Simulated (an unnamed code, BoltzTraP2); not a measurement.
# Strain and the band edges of AgCl

Wanted: volume and shear deformation potentials of AgCl, with elastic constants from the same runs. The cell was relaxed beforehand at this level; its volume lies 10.1 % under that of the starting entry.

Main program and level: unnamed code; DFT LDA, scalar-relativistic, plane waves, PAW.

## Step 1: Set-up

The structure is orthorhombic, space group Cmcm (No. 63). The conventional cell has a = 3.661 Å, b = 10.636 Å, c = 3.768 Å, α = 90.00°, β = 90.00°, γ = 90.00°. Nearest to Ag lie 7 Cl at 2.65 to 3.11 Å and 2 Ag at 2.85 Å. Cl has 7 Ag at 2.65 to 3.11 Å nearest. Farther neighbours and most contacts between anions are not listed.

## Step 2: Tighter thresholds

The runs that follow take small differences, which need a base closer to rest than an ordinary relaxation gives.

File input.yaml:

```yaml
crystal:
  lattice:
    - [1.8303371797, -5.317914209, 0.0]
    - [1.8303371797, 5.317914209, 0.0]
    - [0.0, 0.0, 3.7676414255]
  atoms:
    - { symbol: Ag, position: [0.3996042228, 0.6003957772, 0.75] }
    - { symbol: Ag, position: [0.6003957772, 0.3996042228, 0.25] }
    - { symbol: Cl, position: [0.8634784643, 0.1365215357, 0.25] }
    - { symbol: Cl, position: [0.1365215357, 0.8634784643, 0.75] }
kpoints:
  mp_grid: { grid: [10, 10, 10] }
hamiltonian:
  xc: lda
scf:
  occupations: { method: fixed }
output:
  forces: true
  stress: true
  eigenvalues: true
relax:
  adjacent_minimum: "off"
  f_tol: 0.001
  max_steps: 60
  cell: { stress_tol: 0.01 }
```

Started as:

```sh
dft run input.yaml --threads 2 --pin off --max-ram 5120MiB --backend cpu --events-out ev --progress --plain --runs-dir out
```

Numbers of over 12 decimals in the logs are rounded to 6 here.

Output:

```text
Engine: dft, x86_64-unknown-linux-gnu
Pseudopotentials: kind: paw
Pseudopotential: Ag, paw, valence charge 19, recommended cutoff 420 eV (normal), Ag.paw
Pseudopotential: Cl, paw, valence charge 7, recommended cutoff 420 eV (normal), Cl.paw
Functional definition: SPW92
  exchange = slater_x
  correlation = pw_c
Crystal: 4 atoms, lattice volume = 73.345 Å³
Basis set: ecut = 420 eV, 1431 PW (Γ)
[...]
cell:  # Å, volume = 73.3479 Å³
    - [1.831625, -5.314628, 0.0]
    - [1.831625, 5.314628, 0.0]
    - [0.0, 0.0, 3.767454]
  atoms:
    - { symbol: Ag, position: [0.399640, 0.600360, 0.750000] }
    - { symbol: Ag, position: [0.600360, 0.399640, 0.250000] }
    - { symbol: Cl, position: [0.863401, 0.136599, 0.250000] }
    - { symbol: Cl, position: [0.136599, 0.863401, 0.750000] }
[key lines of the parts left out:]
SCF converged after 5 iterations
Free energy (F): -17005.821863 eV
Fermi energy:    10.309636 eV
P = ⅓ Tr σ = 0.0005 GPa (0.005 kbar)
```

The job ended after 41 s (2 threads of Intel Xeon Platinum 8488C (Sapphire Rapids), shared host; peak memory 0.66 GiB).

Little changed from the start: no atom moved by 0.005 Å and no cell edge by 0.1 %.

Numbers from this step:

| Property | Result |
| --- | --- |
| free energy | -17005.8219 eV |
| pressure | 4.65e-4 GPa |
| energy per atom | -4251.4555 eV |
| volume per atom | 18.34 Å³ |
| VBM k | 0.2, 0.3, 0 |
| CBM k | 0, 0, 0 |
| gap on the ground-state mesh | 0.2786 eV |
| direct gap on the ground-state mesh | 1.847 eV |

## Step 3: Curvature at the band edges

Central differences along 13 directions give the curvature at each extremum. Two step lengths are used, which the caption names.

File input.yaml:

```yaml
crystal:
  lattice:
    - [1.8316253848, -5.31462781, 0.0]
    - [1.8316253848, 5.31462781, 0.0]
    - [0.0, 0.0, 3.7674535672]
  atoms:
    - { symbol: Ag, position: [0.3996403284, 0.6003596716, 0.75] }
    - { symbol: Ag, position: [0.6003596716, 0.3996403284, 0.25] }
    - { symbol: Cl, position: [0.8634009932, 0.1365990068, 0.25] }
    - { symbol: Cl, position: [0.1365990068, 0.8634009932, 0.75] }
kpoints:
  mp_grid: { grid: [10, 10, 10] }
hamiltonian:
  xc: lda
scf:
  occupations: { method: gaussian, width: 0.01 }
  n_extra_bands: 10
output:
  eigenvalues: true
  eigenstates:
    kpoints:
      - [0.0, 0.0, 0.0]
      - [0.002332098, 0.002332098, 0.0]
      - [-0.006766794, 0.006766794, 0.0]
      - [0.0, 0.0, 0.004796871]
      - [-0.003135804, 0.006433888, 0.0]
      - [0.006433888, -0.003135804, 0.0]
      - [0.001649042, 0.001649042, 0.0033919]
      - [0.001649042, 0.001649042, -0.0033919]
      [... 151 more points cut here ...]
checkpoint:
  read: start.run
  write: ck
  compress: false
  write_wavefunctions: false
  write_every: 100000
```

Output:

```text
[...]
Crystal: 4 atoms, lattice volume = 73.348 Å³
Basis set: ecut = 420 eV, 1431 PW (Γ)
Bands: 36, of which v1, the nominal top of the filled ones, is band 26 counted from 1 (25 counted from 0)
Symmetry: 8 space group operations
[...]
k-points: 186 of 1000
[...]
--- Band table (eV; the first three rows and the last of 186) ---
  k-point 0: bands = [... 22 lower, 7.8633, 8.2555, 8.5764, 8.7416, 10.5882, 13.2617, 18.2541, 18.3169, ... 6 higher]
  k-point 1: bands = [... 22 lower, 8.2079, 8.2722, 8.5595, 8.8234, 11.0344, 13.5461, 18.0942, 18.3739, ... 6 higher]
  k-point 2: bands = [... 22 lower, 8.4438, 8.6504, 8.9366, 9.0968, 11.9292, 14.2784, 17.5695, 18.5249, ... 6 higher]
  k-point 185: bands = [... 22 lower, 9.4735, 9.4735, 10.1487, 10.1487, 13.5688, 13.5688, 17.5433, 17.5433, ... 6 higher]
[key lines of the parts left out:]
SCF converged after 2 iterations
Free energy (F): -17005.821863 eV
Fermi energy:    10.449168 eV
```

Run time: 12 s. Hardware: 2 threads; peak memory 0.64 GiB.

Numbers from this step:

* gap: 0.2744 eV
* least direct gap at the extrema: 1.847 eV

Principal masses from central differences at 0.008 and 0.03 1/Å; none where several bands meet, where no mass tensor could be fitted or where the gap at the point is too small for a parabola. Band extrema:

```tsv
band	point	k1	k2	k3	valleys in the zone	degeneracy	E - E_VBM (eV)	direct gap there (eV)	m1 (m_e)	m2 (m_e)	m3 (m_e)	DOS mass of one valley (m_e)	conductivity mass (m_e)	non-parabolicity (1/eV)
conduction	Γ	0	0	0	1	1	0.2744	1.847	0.202	0.205	0.347	0.243	0.236	-
valence	Γ-SIGMA_0 0.87	0.2439	0.2439	0	2	1	0	2.644	0.461	0.692	7.97	1.37	0.802	-
valence	Z	0	0	-0.5	1	2	-0.1192	4.463	-	-	-	-	-	-
```

The refined gap is 0.274 eV, 4 meV under the value on the ground-state mesh, which misses an extremum.

## Step 4: Strained cell: uniform, +0.5 %

Uniform scaling of the cell gives the volume potentials and the stiffness against it.

The cell differs from the one that the last finished run ended in (a 5.621 → 5.650 Å, b 5.621 → 5.650 Å, c 3.767 → 3.786 Å).

File input.yaml:

```yaml
crystal:
  lattice:
    - [1.8407835117, -5.341200949, 0.0]
    - [1.8407835117, 5.341200949, 0.0]
    - [0.0, 0.0, 3.786290835]
  atoms:
    - { symbol: Ag, position: [0.3996403284, 0.6003596716, 0.75] }
    - { symbol: Ag, position: [0.6003596716, 0.3996403284, 0.25] }
    - { symbol: Cl, position: [0.8634009932, 0.1365990068, 0.25] }
    - { symbol: Cl, position: [0.1365990068, 0.8634009932, 0.75] }
kpoints:
  mp_grid: { grid: [8, 8, 8] }
hamiltonian:
  xc: lda
scf:
  occupations: { method: gaussian, width: 0.01 }
  n_extra_bands: 7
output:
  forces: true
  stress: true
  eigenvalues: true
  eigenstates: { kpoints: [[0.0, 0.0, 0.0], [-0.243851451, -0.243877297, 0.0]] }
  write_potential: true
  volumetric_format: npy
relax:
  adjacent_minimum: "off"
  f_tol: 0.002
  max_steps: 30
```

Output:

```text
[...]
--- Relaxed structure (3 steps of the walk, 3 accepted, 0 SCFs on fresh bases) ---
  F+E_penalty+E_count = -17005.81791733 eV   max|allowed force component| = 1.504e-3 eV/Å
  atoms:
    - { symbol: Ag, position: [0.399575, 0.600425, 0.75] }
    - { symbol: Ag, position: [0.600425, 0.399575, 0.250000] }
    - { symbol: Cl, position: [0.863703, 0.136297, 0.250000] }
    - { symbol: Cl, position: [0.136297, 0.863703, 0.75] }
[key lines of the parts left out:]
SCF converged after 4 iterations
Free energy (F): -17005.817917 eV
Fermi energy:    10.156596 eV
P = ⅓ Tr σ = -1.1027 GPa (-11.027 kbar)
```

Wall time 13 s (2 threads); peak memory 0.54 GiB.

No atom moved by 0.005 Å in the relaxation.

From the run's Fermi level; bands 1 to 26 are filled. Levels at the listed points:

```tsv
k1	k2	k3	band 24 (eV)	band 25 (eV)	band 26 (eV)	band 27 (eV)	band 28 (eV)	band 29 (eV)
0	0	0	-2.13	-1.838	-1.677	0.1326	2.823	7.805
-0.2439	-0.2439	0	-1.051	-0.269	-0.1305	2.545	5.016	5.154
```

The pressure is -1.10 GPa.

## Step 5: Strained cell: uniform, -0.5 %

The opposite sign, so that central differences cancel the even orders.

The cell differs from the one that the last finished run ended in (a 5.650 → 5.593 Å, b 5.650 → 5.593 Å, c 3.786 → 3.749 Å).

input.yaml: that of step 4 with these lines changed.

```diff
@@ -2,5 +2,5 @@
   lattice:
-    - [1.8407835117, -5.341200949, 0.0]
-    - [1.8407835117, 5.341200949, 0.0]
-    - [0.0, 0.0, 3.786290835]
+    - [1.8224672578, -5.2880546709, 0.0]
+    - [1.8224672578, 5.2880546709, 0.0]
+    - [0.0, 0.0, 3.7486162993]
   atoms:
```

Output:

```text
[...]
Crystal: 4 atoms, lattice volume = 72.253 Å³
Basis set: ecut = 420 eV, 1423 PW (Γ)
Bands: 33, of which v1, the nominal top of the filled ones, is band 26 counted from 1 (25 counted from 0)
Symmetry: 8 space group operations
[...]
k-points: 105 of 512
[...]
--- Relaxed structure (3 steps of the walk, 3 accepted, 0 SCFs on fresh bases) ---
  F+E_penalty+E_count = -17005.81772600 eV   max|allowed force component| = 1.128e-3 eV/Å
  atoms:
    - { symbol: Ag, position: [0.399666, 0.600334, 0.750000] }
    - { symbol: Ag, position: [0.600334, 0.399666, 0.25] }
    - { symbol: Cl, position: [0.863128, 0.136872, 0.25] }
    - { symbol: Cl, position: [0.136872, 0.863128, 0.750000] }
[key lines of the parts left out:]
SCF converged after 4 iterations
Free energy (F): -17005.817726 eV
Fermi energy:    10.750661 eV
P = ⅓ Tr σ = 1.2025 GPa (12.025 kbar)
```

Wall time 12 s (2 threads); peak memory 0.54 GiB.

Hardly anything moved in the relaxation; the energy changed by under 0.2 meV an atom.

From the run's Fermi level; bands 1 to 26 are filled. Levels at the listed points:

```tsv
k1	k2	k3	band 24 (eV)	band 25 (eV)	band 26 (eV)	band 27 (eV)	band 28 (eV)	band 29 (eV)
0	0	0	-2.261	-1.912	-1.743	0.1444	2.798	7.764
-0.2439	-0.2439	0	-1.103	-0.2899	-0.1421	2.47	5.051	5.062
```

The pressure is 1.20 GPa.

## Step 6: Strained cell: along x, +0.5 %

A stretch along x gives the potentials and stresses for that axis.

input.yaml: that of step 5 with these lines changed.

```diff
@@ -2,5 +2,5 @@
   lattice:
-    - [1.8224672578, -5.2880546709, 0.0]
-    - [1.8224672578, 5.2880546709, 0.0]
-    - [0.0, 0.0, 3.7486162993]
+    - [1.8407835117, -5.31462781, 0.0]
+    - [1.8407835117, 5.31462781, 0.0]
+    - [0.0, 0.0, 3.7674535672]
   atoms:
```

Output:

```text
[...]
Crystal: 4 atoms, lattice volume = 73.715 Å³
Basis set: ecut = 420 eV, 1431 PW (Γ)
Bands: 33, of which v1, the nominal top of the filled ones, is band 26 counted from 1 (25 counted from 0)
Symmetry: 8 space group operations
[...]
k-points: 105 of 512
[...]
--- Relaxed structure (4 steps of the walk, 4 accepted, 0 SCFs on fresh bases) ---
  F+E_penalty+E_count = -17005.82117031 eV   max|allowed force component| = 2.446e-5 eV/Å
  atoms:
    - { symbol: Ag, position: [0.399427, 0.600573, 0.75] }
    - { symbol: Ag, position: [0.600573, 0.399427, 0.25] }
    - { symbol: Cl, position: [0.863497, 0.136503, 0.25] }
    - { symbol: Cl, position: [0.136503, 0.863497, 0.75] }
[key lines of the parts left out:]
SCF converged after 4 iterations
Free energy (F): -17005.821170 eV
Fermi energy:    10.342364 eV
P = ⅓ Tr σ = -0.4036 GPa (-4.036 kbar)
```

Wall time 19 s (2 threads); peak memory 0.54 GiB; 37 s of CPU time.

No atom moved by 0.005 Å in the relaxation.

From the run's Fermi level; bands 1 to 26 are filled. Levels at the listed points:

```tsv
k1	k2	k3	band 24 (eV)	band 25 (eV)	band 26 (eV)	band 27 (eV)	band 28 (eV)	band 29 (eV)
0	0	0	-2.166	-1.858	-1.694	0.1359	2.838	7.816
-0.2439	-0.2439	0	-1.046	-0.2785	-0.1338	2.527	5.047	5.148
```

## Step 7: Strained cell: along x, -0.5 %

The same strain reversed: the difference of the two runs gives the linear term.

input.yaml: that of step 6 with these lines changed.

```diff
@@ -2,4 +2,4 @@
   lattice:
-    - [1.8407835117, -5.31462781, 0.0]
-    - [1.8407835117, 5.31462781, 0.0]
+    - [1.8224672578, -5.31462781, 0.0]
+    - [1.8224672578, 5.31462781, 0.0]
     - [0.0, 0.0, 3.7674535672]
```

Output:

```text
[...]
Crystal: 4 atoms, lattice volume = 72.981 Å³
Basis set: ecut = 420 eV, 1423 PW (Γ)
Bands: 33, of which v1, the nominal top of the filled ones, is band 26 counted from 1 (25 counted from 0)
Symmetry: 8 space group operations
[...]
k-points: 105 of 512
[...]
--- Relaxed structure (3 steps of the walk, 3 accepted, 0 SCFs on fresh bases) ---
  F+E_penalty+E_count = -17005.82114339 eV   max|allowed force component| = 1.036e-3 eV/Å
  atoms:
    - { symbol: Ag, position: [0.399830, 0.600170, 0.75] }
    - { symbol: Ag, position: [0.600170, 0.399830, 0.25] }
    - { symbol: Cl, position: [0.863325, 0.136675, 0.25] }
    - { symbol: Cl, position: [0.136675, 0.863325, 0.75] }
[key lines of the parts left out:]
SCF converged after 5 iterations
Free energy (F): -17005.821143 eV
Fermi energy:    10.558926 eV
P = ⅓ Tr σ = 0.4190 GPa (4.190 kbar)
```

Elapsed: 16 s, on 2 threads; peak memory 0.54 GiB; 32 s of CPU time.

No atom moved by 0.005 Å in the relaxation.

From the run's Fermi level; bands 1 to 26 are filled. Levels at the listed points:

```tsv
k1	k2	k3	band 24 (eV)	band 25 (eV)	band 26 (eV)	band 27 (eV)	band 28 (eV)	band 29 (eV)
0	0	0	-2.222	-1.89	-1.724	0.1404	2.784	7.793
-0.2439	-0.2439	0	-1.108	-0.2795	-0.1381	2.489	5.019	5.071
```

## Step 8: Strained cell: along y, +0.5 %

A stretch along y gives the potentials and stresses for that axis.

The cell differs from the one that the last finished run ended in (a 5.618 → 5.647 Å, b 5.618 → 5.647 Å).

input.yaml: that of step 7 with these lines changed.

```diff
@@ -2,4 +2,4 @@
   lattice:
-    - [1.8224672578, -5.31462781, 0.0]
-    - [1.8224672578, 5.31462781, 0.0]
+    - [1.8316253848, -5.341200949, 0.0]
+    - [1.8316253848, 5.341200949, 0.0]
     - [0.0, 0.0, 3.7674535672]
```

Output:

```text
[...]
Crystal: 4 atoms, lattice volume = 73.715 Å³
Basis set: ecut = 420 eV, 1439 PW (Γ)
Bands: 33, of which v1, the nominal top of the filled ones, is band 26 counted from 1 (25 counted from 0)
Symmetry: 8 space group operations
[...]
k-points: 105 of 512
[...]
--- Relaxed structure (3 steps of the walk, 3 accepted, 0 SCFs on fresh bases) ---
  F+E_penalty+E_count = -17005.82133055 eV   max|allowed force component| = 5.607e-4 eV/Å
  atoms:
    - { symbol: Ag, position: [0.399680, 0.600320, 0.75] }
    - { symbol: Ag, position: [0.600320, 0.399680, 0.25] }
    - { symbol: Cl, position: [0.863476, 0.136524, 0.25] }
    - { symbol: Cl, position: [0.136524, 0.863476, 0.75] }
[key lines of the parts left out:]
SCF converged after 4 iterations
Free energy (F): -17005.821331 eV
Fermi energy:    10.365516 eV
P = ⅓ Tr σ = -0.3078 GPa (-3.078 kbar)
```

Wall time 14 s (2 threads); peak memory 0.52 GiB; 27 s of CPU time.

From the run's Fermi level; bands 1 to 26 are filled. Levels at the listed points:

```tsv
k1	k2	k3	band 24 (eV)	band 25 (eV)	band 26 (eV)	band 27 (eV)	band 28 (eV)	band 29 (eV)
0	0	0	-2.18	-1.872	-1.716	0.1353	2.799	7.818
-0.2439	-0.2439	0	-1.1	-0.2714	-0.133	2.499	5.017	5.124
```

## Step 9: Strained cell: along y, -0.5 %

The opposite sign, so that central differences cancel the even orders.

The cell differs from the one that the last finished run ended in (a 5.647 → 5.596 Å, b 5.647 → 5.596 Å, γ 142.1 → 141.8°).

input.yaml: that of step 8 with these lines changed.

```diff
@@ -2,4 +2,4 @@
   lattice:
-    - [1.8316253848, -5.341200949, 0.0]
-    - [1.8316253848, 5.341200949, 0.0]
+    - [1.8316253848, -5.2880546709, 0.0]
+    - [1.8316253848, 5.2880546709, 0.0]
     - [0.0, 0.0, 3.7674535672]
```

Output:

```text
[...]
Crystal: 4 atoms, lattice volume = 72.981 Å³
Basis set: ecut = 420 eV, 1431 PW (Γ)
Bands: 33, of which v1, the nominal top of the filled ones, is band 26 counted from 1 (25 counted from 0)
Symmetry: 8 space group operations
[...]
k-points: 105 of 512
[...]
--- Relaxed structure (3 steps of the walk, 3 accepted, 0 SCFs on fresh bases) ---
  F+E_penalty+E_count = -17005.82133556 eV   max|allowed force component| = 3.296e-4 eV/Å
  atoms:
    - { symbol: Ag, position: [0.399555, 0.600445, 0.75] }
    - { symbol: Ag, position: [0.600445, 0.399555, 0.25] }
    - { symbol: Cl, position: [0.863360, 0.136640, 0.25] }
    - { symbol: Cl, position: [0.136640, 0.863360, 0.75] }
[key lines of the parts left out:]
SCF converged after 4 iterations
Free energy (F): -17005.821336 eV
Fermi energy:    10.536101 eV
P = ⅓ Tr σ = 0.3255 GPa (3.255 kbar)
```

The job ended after 16 s (2 threads; peak memory 0.53 GiB).

From the run's Fermi level; bands 1 to 26 are filled. Levels at the listed points:

```tsv
k1	k2	k3	band 24 (eV)	band 25 (eV)	band 26 (eV)	band 27 (eV)	band 28 (eV)	band 29 (eV)
0	0	0	-2.208	-1.877	-1.702	0.1411	2.823	7.79
-0.2439	-0.2439	0	-1.053	-0.2868	-0.1389	2.518	5.05	5.094
```

(Part 1 of 2 ends here.)

[Launcher and loader lines and one remark on files are left out of these logs.]

[Logs are printed without paths, hosts, clocks, repeated set-up lines and the standing remarks that a program may print on its own settings, such as how far it seeks lower states.]

[Hosts, paths, dates, database ids (printed as entryN), source tags and the programs' standing remarks are cut or masked in the printed files.]
